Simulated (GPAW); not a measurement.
Consider SrMn2P2 (P-3m1).

```xyz
5
Lattice="3.8517 0.0000 0.0000 -1.9259 3.3357 0.0000 0.0000 0.0000 7.1257" Properties=species:S:1:pos:R:3 pbc="T T T"
Sr    0.0000    0.0000    0.0000
Mn    0.0000    2.2238    4.3626
Mn    1.9259    1.1119    2.7632
P     0.0000    2.2238    2.0954
P     1.9259    1.1119    5.0304
```

Absorber: atom 4, with 1 Mn at 2.27 Å and 3 Mn at 2.32 Å (4-fold, site symmetry 3m). Method: GPAW, LDA, excited-electron core hole (neutral cell), 15-atom cell with 6.7 Å between holes, 4×4×3 k points, dipole transitions, Gaussian full width 0.9 eV up to 4 eV, rising linearly to 3.5 eV at 25 eV.

Q: Where do the maxima of the P K edge fall?

Main maxima up to 24 eV above the zero (height): 1.3 eV (1.16), 2.6 eV (1.06), 5.8 eV (1.41), 7.7 eV (1.45) and 18.0 eV (0.94). A K edge sees empty p states on the absorber. The total-energy difference is 2130.50 eV. The functional leaves an error in such absolute values: in the free atom LDA prices this hole 8.5 eV below PBE (computed apart), and PBE is itself good to a few eV.

The P K spectrum (energy from the lowest empty level; intensity scaled to a mean of 1 over the first 20 eV; polarised curves are means over the symmetry-equivalent atoms):

```tsv
E (eV)	isotropic	ε ⊥ c	ε ∥ c
-2.0	0.00	0.00	0.00
-1.5	0.00	0.00	0.00
-1.0	0.00	0.00	0.00
-0.5	0.06	0.06	0.07
0.0	0.38	0.34	0.47
0.5	0.81	0.77	0.90
1.0	1.09	1.20	0.88
1.5	1.12	1.29	0.77
2.0	0.95	1.11	0.63
2.5	1.05	1.09	0.98
3.0	0.99	0.76	1.45
3.5	0.96	0.73	1.42
4.0	0.87	0.81	0.99
4.5	0.82	0.87	0.72
5.0	1.12	1.25	0.86
5.5	1.37	1.52	1.08
6.0	1.38	1.49	1.16
6.5	1.28	1.34	1.16
7.0	1.32	1.34	1.29
7.5	1.43	1.38	1.55
8.0	1.43	1.27	1.73
8.5	1.33	1.14	1.70
9.0	1.22	1.11	1.44
9.5	1.16	1.16	1.16
10.0	1.15	1.22	1.00
10.5	1.11	1.19	0.95
11.0	1.02	1.07	0.93
11.5	0.94	0.95	0.92
12.0	0.86	0.84	0.88
12.5	0.77	0.75	0.81
13.0	0.70	0.69	0.73
13.5	0.69	0.69	0.69
14.0	0.72	0.74	0.68
14.5	0.75	0.79	0.67
15.0	0.78	0.84	0.67
15.5	0.81	0.89	0.67
16.0	0.85	0.92	0.71
16.5	0.88	0.94	0.77
17.0	0.91	0.95	0.85
17.5	0.94	0.94	0.93
18.0	0.94	0.92	1.00
18.5	0.93	0.88	1.04
19.0	0.91	0.84	1.05
19.5	0.88	0.80	1.03
20.0	0.85	0.77	1.00
20.5	0.82	0.75	0.95
21.0	0.80	0.74	0.91
21.5	0.77	0.73	0.86
22.0	0.75	0.72	0.81
22.5	0.73	0.71	0.77
23.0	0.71	0.70	0.73
23.5	0.69	0.68	0.70
24.0	0.67	0.66	0.68
24.5	0.66	0.65	0.67
25.0	0.65	0.64	0.66
25.5	0.65	0.64	0.66
26.0	0.66	0.65	0.66
26.5	0.67	0.67	0.66
27.0	0.69	0.71	0.65
27.5	0.72	0.76	0.64
28.0	0.75	0.80	0.63
28.5	0.78	0.86	0.63
29.0	0.82	0.91	0.64
29.5	0.86	0.96	0.66
30.0	0.90	1.00	0.70
30.5	0.94	1.03	0.74
31.0	0.97	1.06	0.79
31.5	0.99	1.06	0.84
32.0	1.00	1.05	0.89
```

The hole lies in one spin channel, while the script sums the empty states of both and takes the lower zero; where the two channels are split, this blurs and shifts the curve. The spins start ferromagnetically in a simple order, which needn't be the measured one; gap and edge can depend on it. The mesh is coarse (0.29 Å⁻¹ between points), so small maxima may be mesh ripples. The structure is a computed Materials Project entry and may be a hypothetical form.

Run times and hardware (GPAW, LDA, spin-polarised, SrMn2P2, cutoff 430 eV), all on 4 MPI ranks of Intel Xeon Platinum 8488C (Sapphire Rapids), shared host:

| run | atoms | k-mesh | spectrum's k-mesh | empty bands | core hole | wall time |
| --- | --- | --- | --- | --- | --- | --- |
| SCF | 5 | 7×7×4 | – | – | – | 41 s |
| core-level spectrum | 15 | 3×3×3 | 4×4×3 | 196 | XCH | 5.1 min |

[Banner, clock and machine lines of the logs are left out without a mark of their own.]

[Logs are printed without paths, hosts, clocks, repeated set-up lines and the standing remarks that a program may print on its own settings, such as how far it seeks lower states.]

[Hosts, paths, dates, database ids (printed as entryN), source tags and the programs' standing remarks are cut or masked in the printed files.]

[Lists of maxima count a maximum above −3 eV only where it reaches 4 % of the highest in the window and stands out from its surroundings by 2 % of it (1.5 % where it reaches 55 %); shoulders and weaker maxima are passed over, and of the rest the first, up to two pre-edge ones and the few strongest are named.]
